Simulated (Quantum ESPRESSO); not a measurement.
# Bands by layer and vacuum level of bilayer T-PtS2, part 4 of 5

Wanted: the bands by layer, the work function or ionisation potential, and valence spectra of bilayer T-PtS2.

Quantum ESPRESSO 7.5; DFT, PBEsol, plane waves, ultrasoft GBRV pseudopotentials, scalar-relativistic (the session's first sound run).

So far, gap on the k-mesh (eV): step 2 (relaxation) 0.976; step 3 (self-consistent run) 0.657.

**6. With spin–orbit coupling: self-consistent run**

This step: DFT, PBEsol, plane waves, norm-conserving PseudoDojo pseudopotentials, with spin-orbit coupling (Quantum ESPRESSO 7.5).

Spin–orbit coupling splits and shifts levels of heavy atoms, so the bands are solved again with spinors.

scf.in reads:

```
&control
  calculation = 'scf'
  prefix = 'pes'
  outdir = './tmp'
  pseudo_dir = './pp'
  tprnfor = .true.
/
&system
  ibrav = 0
  nat = 6
  ntyp = 2
  ecutwfc = 84.0
  ecutrho = 336.0
  occupations = 'smearing'
  nbnd = 76
  smearing = 'fd'
  degauss = 0.00147
  noncolin = .true.
  lspinorb = .true.
/
&electrons
  conv_thr = 3.6e-08
  mixing_beta = 0.3
  electron_maxstep = 120
  mixing_mode = 'local-TF'
/
ATOMIC_SPECIES
S 32.0600 S.upf
Pt 195.0840 Pt.upf
CELL_PARAMETERS angstrom
 3.543200190 0.000000000 0.000000000
 -1.771600100 3.068499950 0.000000000
 0.000000000 0.000000000 22.326416590
ATOMIC_POSITIONS crystal
S 0.333333330 0.666666670 0.653988250
Pt 0.000000000 0.000000000 0.599279930
S 0.666666670 0.333333330 0.546079190
S 0.333333330 0.666666670 0.453920810
Pt 0.000000000 0.000000000 0.400720070
S 0.666666670 0.333333330 0.346011750
K_POINTS automatic
12 12 1 0 0 0
```

The run is started by

```sh
> OMP_NUM_THREADS=1 mpirun -n 4 pw.x -nk 4 -in scf.in > scf.out
```

Log:

```text
[banner, memory and clock lines left out]
Program PWSCF v.7.5 starts

          URL

     Message from routine setup:
     using ibrav=0 with symmetry is DISCOURAGED, use correct ibrav instead

     G-vector sticks info

     bravais-lattice index     =            0
     lattice parameter (alat)  =       6.6957  a.u.
     unit-cell volume          =    1638.0888 (a.u.)^3
     number of atoms/cell      =            6
     number of atomic types    =            2
     number of electrons       =        60.00
     number of Kohn-Sham states=           76
     kinetic-energy cutoff     =      84.0000  Ry
     charge density cutoff     =     336.0000  Ry
     scf convergence threshold =      3.6E-08
     mixing beta               =       0.3000
     number of iterations used =            8  local-TF  mixing
     Exchange-correlation= PBESOL
                           (   1   4  10   8   0   0   0)
     Non magnetic calculation with spin-orbit

     celldm(1)=   6.695678  celldm(2)=   0.000000  celldm(3)=   0.000000
     celldm(4)=   0.000000  celldm(5)=   0.000000  celldm(6)=   0.000000

     crystal axes: (cart. coord. in units of alat)
               a(1) = (   1.000000   0.000000   0.000000 )
               a(2) = (  -0.500000   0.866025   0.000000 )
               a(3) = (   0.000000   0.000000   6.301201 )

     reciprocal axes: (cart. coord. in units 2 pi/alat)
               b(1) = (  1.000000  0.577351 -0.000000 )
               b(2) = (  0.000000  1.154701  0.000000 )
               b(3) = (  0.000000 -0.000000  0.158700 )

     PseudoPot. # 1 for S  read from file:
     ./pp/S.upf
     Pseudo is Norm-conserving + core correction, Zval =  6.0
     Generated using ONCVPSP code by D. R. Hamann
     Using radial grid of 1146 points, 10 beta functions with:
                l(1) =   0
                l(2) =   0
                l(3) =   1
                l(4) =   1
                l(5) =   1
                l(6) =   1
                l(7) =   2
                l(8) =   2
                l(9) =   2
               l(10) =   2

     PseudoPot. # 2 for Pt read from file:
     ./pp/Pt.upf
     Pseudo is Norm-conserving + core correction, Zval = 18.0
     Generated using ONCVPSP code by D. R. Hamann
     Using radial grid of 1358 points, 14 beta functions with:
                l(1) =   0
                l(2) =   0
                l(3) =   1
                l(4) =   1
                l(5) =   1
                l(6) =   1
                l(7) =   2
                l(8) =   2
                l(9) =   2
               l(10) =   2
               l(11) =   3
               l(12) =   3
               l(13) =   3
               l(14) =   3

     atomic species   valence    mass     pseudopotential
     S                 6.00    32.06000     S ( 1.00)
     Pt               18.00   195.08400     Pt( 1.00)

     12 Sym. Ops., with inversion, found

   Cartesian axes

     site n.     atom                  positions (alat units)
         1        S      tau(   1) = (  -0.0000000   0.5773500   4.1209114  )
         2        Pt     tau(   2) = (   0.0000000   0.0000000   3.7761833  )
         3        S      tau(   3) = (   0.5000000   0.2886750   3.4409547  )
         4        S      tau(   4) = (  -0.0000000   0.5773500   2.8602463  )
         5        Pt     tau(   5) = (   0.0000000   0.0000000   2.5250177  )
         6        S      tau(   6) = (   0.5000000   0.2886750   2.1802896  )

     number of k points=    19  Fermi-Dirac smearing, width (Ry)=  0.0015
                       cart. coord. in units 2pi/alat
        k(    1) = (   0.0000000   0.0000000   0.0000000), wk =   0.0069444
        k(    2) = (   0.0000000   0.0962251   0.0000000), wk =   0.0416667
        k(    3) = (   0.0000000   0.1924502   0.0000000), wk =   0.0416667
        k(    4) = (   0.0000000   0.2886753   0.0000000), wk =   0.0416667
        k(    5) = (   0.0000000   0.3849004   0.0000000), wk =   0.0416667
        k(    6) = (   0.0000000   0.4811254   0.0000000), wk =   0.0416667
        k(    7) = (   0.0000000  -0.5773505   0.0000000), wk =   0.0208333
        k(    8) = (   0.0833333   0.1443376   0.0000000), wk =   0.0416667
        k(    9) = (   0.0833333   0.2405627   0.0000000), wk =   0.0833333
        k(   10) = (   0.0833333   0.3367878   0.0000000), wk =   0.0833333
        k(   11) = (   0.0833333   0.4330129   0.0000000), wk =   0.0833333
        k(   12) = (   0.0833333   0.5292380   0.0000000), wk =   0.0833333
        k(   13) = (   0.1666667   0.2886753   0.0000000), wk =   0.0416667
        k(   14) = (   0.1666667   0.3849004   0.0000000), wk =   0.0833333
        k(   15) = (   0.1666667   0.4811254   0.0000000), wk =   0.0833333
        k(   16) = (   0.1666667   0.5773505   0.0000000), wk =   0.0416667
        k(   17) = (   0.2500000   0.4330129   0.0000000), wk =   0.0416667
        k(   18) = (   0.2500000   0.5292380   0.0000000), wk =   0.0833333
        k(   19) = (   0.3333333   0.5773505   0.0000000), wk =   0.0138889

     Dense  grid:   170617 G-vectors     FFT dimensions: (  40,  40, 250)

     Initial potential from superposition of free atoms

     starting charge      59.9996, renormalised to      60.0000

     negative rho (up, down):  1.559E-05 0.000E+00
     Starting wfcs are   72 randomized atomic wfcs +    4 random wfcs

     per-process dynamical memory:   563.4 Mb

     Self-consistent Calculation

     iteration #  1     ecut=    84.00 Ry     beta= 0.30
     Davidson diagonalization with overlap
     ethr =  1.00E-02,  avg # of iterations =  6.1

     negative rho (up, down):  4.044E-04 0.000E+00

     total energy              =    -611.45669471 Ry
     estimated scf accuracy    <       0.92114127 Ry

     iteration #  2     ecut=    84.00 Ry     beta= 0.30
     Davidson diagonalization with overlap
     ethr =  1.54E-03,  avg # of iterations =  1.0

     negative rho (up, down):  1.748E-03 0.000E+00

     total energy              =    -611.36883218 Ry
     estimated scf accuracy    <       0.33487995 Ry

     iteration #  3     ecut=    84.00 Ry     beta= 0.30
     Davidson diagonalization with overlap
     ethr =  5.58E-04,  avg # of iterations =  2.7

     negative rho (up, down):  2.021E-03 0.000E+00

     total energy              =    -611.42865701 Ry
     estimated scf accuracy    <       0.00716340 Ry

     iteration #  4     ecut=    84.00 Ry     beta= 0.30
     Davidson diagonalization with overlap
     ethr =  1.19E-05,  avg # of iterations = 11.4

     negative rho (up, down):  2.583E-03 0.000E+00

     total energy              =    -611.42992469 Ry
     estimated scf accuracy    <       0.00284644 Ry

     iteration #  5     ecut=    84.00 Ry     beta= 0.30
     Davidson diagonalization with overlap
     ethr =  4.74E-06,  avg # of iterations =  4.2

     negative rho (up, down):  2.544E-03 0.000E+00

     total energy              =    -611.42978446 Ry
     estimated scf accuracy    <       0.00064917 Ry

     iteration #  6     ecut=    84.00 Ry     beta= 0.30
     Davidson diagonalization with overlap
     ethr =  1.08E-06,  avg # of iterations =  5.2

     negative rho (up, down):  2.166E-03 0.000E+00

     total energy              =    -611.42989934 Ry
     estimated scf accuracy    <       0.00007867 Ry

     iteration #  7     ecut=    84.00 Ry     beta= 0.30
     Davidson diagonalization with overlap
     ethr =  1.31E-07,  avg # of iterations =  3.4

     negative rho (up, down):  2.124E-03 0.000E+00

     total energy              =    -611.42990866 Ry
     estimated scf accuracy    <       0.00003610 Ry

     iteration #  8     ecut=    84.00 Ry     beta= 0.30
     Davidson diagonalization with overlap
     ethr =  6.02E-08,  avg # of iterations =  1.0

     negative rho (up, down):  1.281E-03 0.000E+00

     total energy              =    -611.42988840 Ry
     estimated scf accuracy    <       0.00003086 Ry

     iteration #  9     ecut=    84.00 Ry     beta= 0.30
     Davidson diagonalization with overlap
     ethr =  5.14E-08,  avg # of iterations =  6.8

     negative rho (up, down):  1.111E-03 0.000E+00

     total energy              =    -611.42988670 Ry
     estimated scf accuracy    <       0.00002376 Ry

     iteration # 10     ecut=    84.00 Ry     beta= 0.30
     Davidson diagonalization with overlap
     ethr =  3.96E-08,  avg # of iterations =  1.0

     negative rho (up, down):  1.744E-04 0.000E+00

     total energy              =    -611.42987241 Ry
     estimated scf accuracy    <       0.00000988 Ry

     iteration # 11     ecut=    84.00 Ry     beta= 0.30
     Davidson diagonalization with overlap
     ethr =  1.65E-08,  avg # of iterations =  7.4

     negative rho (up, down):  5.320E-05 0.000E+00

     total energy              =    -611.42987356 Ry
     estimated scf accuracy    <       0.00000090 Ry

     iteration # 12     ecut=    84.00 Ry     beta= 0.30
     Davidson diagonalization with overlap
     ethr =  1.49E-09,  avg # of iterations =  3.6

     negative rho (up, down):  5.832E-05 0.000E+00

     total energy              =    -611.42987329 Ry
     estimated scf accuracy    <       0.00000080 Ry

     iteration # 13     ecut=    84.00 Ry     beta= 0.30
     Davidson diagonalization with overlap
     ethr =  1.33E-09,  avg # of iterations =  2.0

     End of self-consistent calculation

          k = 0.0000 0.0000 0.0000 ( 21267 PWs)   bands (ev):

   -97.4411 -97.4411 -97.4411 -97.4411 -62.7306 -62.7306 -62.7306 -62.7306
   -47.7390 -47.7390 -47.7390 -47.7390 -47.6690 -47.6690 -47.6687 -47.6687
   -13.7237 -13.7237 -13.0559 -13.0559 -11.3266 -11.3266 -10.3690 -10.3690
    -5.1167  -5.1167  -5.1126  -5.1126  -5.0633  -5.0633  -4.7214  -4.7214
    -4.6880  -4.6880  -3.7596  -3.7596  -2.1221  -2.1221  -2.0597  -2.0597
    -1.9313  -1.9313  -1.8690  -1.8690  -0.3835  -0.3835   0.2689   0.2689
     0.3064   0.3064   0.3327   0.3327   0.4903   0.4903   0.6617   0.6617
     0.9264   0.9264   1.9184   1.9184   3.7782   3.7782   4.0402   4.0402
     4.5438   4.5438   4.7935   4.7935   6.0296   6.0296   6.7176   6.7176
     7.0912   7.0912   7.2100   7.2100

          k = 0.0000 0.0962 0.0000 ( 21263 PWs)   bands (ev):

   -97.4410 -97.4410 -97.4410 -97.4410 -62.7309 -62.7309 -62.7308 -62.7308
   -47.7404 -47.7404 -47.7404 -47.7404 -47.6692 -47.6692 -47.6690 -47.6690
   -13.6343 -13.6343 -12.9659 -12.9659 -11.3229 -11.3229 -10.4212 -10.4212
    -5.2039  -5.2039  -5.0678  -5.0678  -4.9272  -4.9272  -4.7240  -4.7240
    -4.5713  -4.5713  -3.6794  -3.6794  -2.2299  -2.2299  -2.1865  -2.1865
    -2.0405  -2.0405  -1.9645  -1.9645  -0.3492  -0.3492  -0.2512  -0.2512
     0.0064   0.0064   0.4164   0.4164   0.6490   0.6490   0.7940   0.7940
[...]
7.2533   7.2533   7.5533   7.5534

          k = 0.0000 0.1925 0.0000 ( 21287 PWs)   bands (ev):

[...]
7.3898   7.3899   7.7984   7.7984

          k = 0.0000 0.2887 0.0000 ( 21289 PWs)   bands (ev):

[...]
7.9427   7.9427   8.0466   8.0466

          k = 0.0000 0.3849 0.0000 ( 21317 PWs)   bands (ev):

[...]
8.0727   8.0727   8.6365   8.6366

          k = 0.0000 0.4811 0.0000 ( 21319 PWs)   bands (ev):

[...]
7.6339   7.6339   8.4363   8.4363

          k = 0.0000-0.5774 0.0000 ( 21358 PWs)   bands (ev):

[...]
7.6163   7.6163   8.1080   8.1080

          k = 0.0833 0.1443 0.0000 ( 21315 PWs)   bands (ev):

[...]
7.5510   7.5511   7.8819   7.8820

          k = 0.0833 0.2406 0.0000 ( 21298 PWs)   bands (ev):

[...]
7.7342   7.7342   8.1767   8.1767

          k = 0.0833 0.3368 0.0000 ( 21299 PWs)   bands (ev):

[...]
8.3330   8.3330   8.4073   8.4073

          k = 0.0833 0.4330 0.0000 ( 21320 PWs)   bands (ev):

[...]
8.0339   8.0339   8.9362   8.9362

          k = 0.0833 0.5292 0.0000 ( 21320 PWs)   bands (ev):

[...]
7.7121   7.7121   8.5839   8.5839

          k = 0.1667 0.2887 0.0000 ( 21286 PWs)   bands (ev):

[...]
8.2123   8.2123   8.2895   8.2896

          k = 0.1667 0.3849 0.0000 ( 21284 PWs)   bands (ev):

[...]
8.6129   8.6129   8.8686   8.8686

          k = 0.1667 0.4811 0.0000 ( 21297 PWs)   bands (ev):

[...]
8.4375   8.4375   9.3434   9.3437

          k = 0.1667 0.5774 0.0000 ( 21306 PWs)   bands (ev):

[...]
8.2836   8.2836   9.3478   9.3478

          k = 0.2500 0.4330 0.0000 ( 21280 PWs)   bands (ev):

[...]
8.9166   8.9166   9.3360   9.3360

          k = 0.2500 0.5292 0.0000 ( 21258 PWs)   bands (ev):

[...]
9.1722   9.1722   9.8113   9.8114

          k = 0.3333 0.5774 0.0000 ( 21258 PWs)   bands (ev):

[...]
-47.7633 -47.7633 -47.7630 -47.7630 -47.6735 -47.6735 -47.6733 -47.6733
   -11.5336 -11.5336 -11.4502 -11.4502 -11.1450 -11.1450 -11.0636 -11.0636
    -5.0745  -5.0745  -4.9620  -4.9620  -4.7809  -4.7809  -4.4965  -4.4965
    -4.3503  -4.3503  -4.1957  -4.1957  -2.8760  -2.8760  -2.6836  -2.6836
    -2.4555  -2.4555  -2.3096  -2.3096  -1.9975  -1.9975  -1.6208  -1.6208
    -1.5342  -1.5342  -0.7457  -0.7457  -0.0629  -0.0629   0.1814   0.1814
     0.3751   0.3751   0.5651   0.5651   2.8442   2.8442   3.0092   3.0092
     4.0881   4.0881   4.1512   4.1512   7.3415   7.3415   8.7381   8.7381
     9.7643   9.7643   9.9674   9.9676

     the Fermi energy is     2.4541 ev

!    total energy              =    -611.42987314 Ry
     estimated scf accuracy    <       0.00000002 Ry
     smearing contrib. (-TS)   =      -0.00000000 Ry
     internal energy E=F+TS    =    -611.42987314 Ry

     The total energy is F=E-TS. E is the sum of the following terms:
     one-electron contribution =   -3470.59989894 Ry
     hartree contribution      =    1737.66562086 Ry
     xc contribution           =    -120.05098123 Ry
     ewald contribution        =    1241.55538616 Ry

     convergence has been achieved in  13 iterations

     Forces acting on atoms (cartesian axes, Ry/au):

     atom    1 type  1   force =     0.00000000    0.00000000    0.00374216
     atom    2 type  2   force =     0.00000000    0.00000000    0.00537955
     atom    3 type  1   force =     0.00000000    0.00000000    0.00149754
     atom    4 type  1   force =     0.00000000   -0.00000000   -0.00149754
     atom    5 type  2   force =     0.00000000   -0.00000000   -0.00537955
     atom    6 type  1   force =     0.00000000   -0.00000000   -0.00374216

     Total force =     0.009506     Total SCF correction =     0.000248

     XML data file, charge density, pseudopotentials, collected wavefunctions

                                        0.00s GPU  (     377 calls)
```

The job ended after 3.2 min (4 MPI ranks of AMD EPYC 9R45, shared host; 13 min of CPU time).

This step gave:

```
free energy       : -8318.9272 eV
Fermi energy      : 2.454 eV
gap on the k-mesh : 0.7018 eV
```

**7. With spin–orbit coupling: planar potential**

pp.x writes the bare plus Hartree potential and average.x takes its planar mean, whose flat part in the vacuum is the vacuum level.

pp.in reads:

```
&inputpp
  prefix = 'pes'
  outdir = './tmp'
  filplot = 'v.dat'
  plot_num = 11
/
```

average.in reads:

```
1
v.dat
1.0
400
3
3.779
```

The run is started by

```sh
> OMP_NUM_THREADS=1 pp.x -in pp.in > pp.out
> OMP_NUM_THREADS=1 average.x < average.in > average.out
```

Log:

```text
[banner, memory and clock lines left out]
Program POST-PROC v.7.5 starts

          URL

     ./tmp/pes.save/

     IMPORTANT: XC functional enforced from input :
     Exchange-correlation= PBESOL
                           (   1   4  10   8   0   0   0)
     Any further DFT definition will be discarded
     Please, verify this is what you really want

     G-vector sticks info

     Calling punch_plot, plot_num =  11
     Writing data to file  v.dat
     Message from routine chdens:
     namelist plot not found or invalid, exiting
```

It took 2.2 s on 1 MPI rank.

This step gave:

| Quantity | Value |
| --- | --- |
| upper vacuum level less the lowest empty level (Kohn–Sham affinity) | 4.761 eV |

The planar mean, electrostatic potential oscillates, so the rows of the table below give means over windows of 1.48 Å about each position, cut where the curve ends. Its maxima inside the range that stand out by 2 % of the span (Å: eV): 8.2: -9.45, 9.7: -10.2, 11.2: 1.91, 12.7: -10.2, 14.1: -9.45. Its minima: 7.8: -11.7, 8.9: -24.1, 10.0: -12.0, 12.3: -12.0, 13.4: -24.1, 14.5: -11.7.

From the valence-band maximum. Planar mean, electrostatic potential against z; means over each step:

| z (Å) | planar mean, electrostatic potential (eV) |
| --- | --- |
| 0.74 | 5.36 |
| 2.22 | 5.36 |
| 3.70 | 5.36 |
| 5.18 | 5.32 |
| 6.66 | 2.27 |
| 8.14 | -12.9 |
| 9.62 | -14.6 |
| 11.10 | -1.52 |
| 12.58 | -13.3 |
| 14.06 | -14.2 |
| 15.54 | 1.14 |
| 17.02 | 5.31 |
| 18.50 | 5.36 |
| 19.98 | 5.36 |
| 21.46 | 5.36 |

(Part 4 of 5 ends here.)

[Logs are printed without paths, hosts, clocks, repeated set-up lines and the standing remarks that a program may print on its own settings, such as how far it seeks lower states.]

[Hosts, paths, dates, database ids (printed as entryN), source tags and the programs' standing remarks are cut or masked in the printed files.]

[Maps of the electrostatic potential energy from the unnamed code leave out the sawtooth potential of an applied field or a dipole correction, so their vacuum need not be flat; work functions include it.]
